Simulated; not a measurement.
Records of electronic-structure calculations.

Relaxing glassy B2O3 (120 atoms). The cell holds 120 atoms: 48 B and 72 O. Cell: a = 11.551 Å, b = 11.551 Å, c = 11.551 Å, α = 90.0°, β = 90.0°, γ = 90.0°. 120 atoms (48 B, 72 O) placed at random at 1.8 g/cm^3, melted at 3000 K for 20 ps at fixed volume with the Buckingham and Coulomb pair potential of Guillot and Sator (Geochim. Cosmochim. Acta 71, 1249 (2007)) with the boron terms of Wang et al. (J. Non-Cryst. Solids 498, 294 (2018)). Quenched from 3000 K to 300 K at 20 K/ps and fixed volume, held 5 ps. The density is a measured one.; then relaxed. The calculation used Kohn-Sham DFT, PBE, PAW (set soft_2), plane waves, with cutoff 420 eV, 1×1×1 k-mesh, Gaussian occupations, smearing width 0.025 eV, threads 4, repeats 1×1×1 in one of its runs. The energy change in the relaxation is -113.8 meV/atom, the r.m.s. displacement is 0.813 Å and the largest displacement is 1.75 Å. The free energy per atom is -403.6644 eV/atom. The pressure is -0.9136 GPa. The r.m.s. force component is 0.00851 eV/Å and the spacing of highest filled and lowest empty level is 5.455 eV. The wall time of the 3 DFT runs is 96 s. It took 3 runs, 96 s in all on 4 threads of AMD EPYC 9R45, shared host (the runs of this entry). Relaxation lowers the energy by 114 meV/atom and moves atoms by 0.81 Å r.m.s.; the r.m.s. force component goes from 0.84 to 0.0085 eV/Å, the pressure goes from -9.0 to -0.91 GPa, and the gap from 4.57 to 5.46 eV. By the final cutoffs no bond was broken or made. First to last step the energy falls by 13.650 eV; the largest move, 1.75 Å, is that of O74. One k-point samples the zone, so gaps and level spacings can miss the band edges. The program's warnings: xc potential rough in thin density. Between filled and empty levels lie 5.46 eV (at Γ alone); a semilocal functional tends to put such gaps too low. In a disordered cell it changes from sample to sample, and tail or defect levels can set it. Only the Γ point is sampled, in a cell whose shortest periodic width is 12 Å.

[Hosts, paths, dates, database ids (printed as entryN), source tags and the programs' standing remarks are cut or masked in the printed files.]
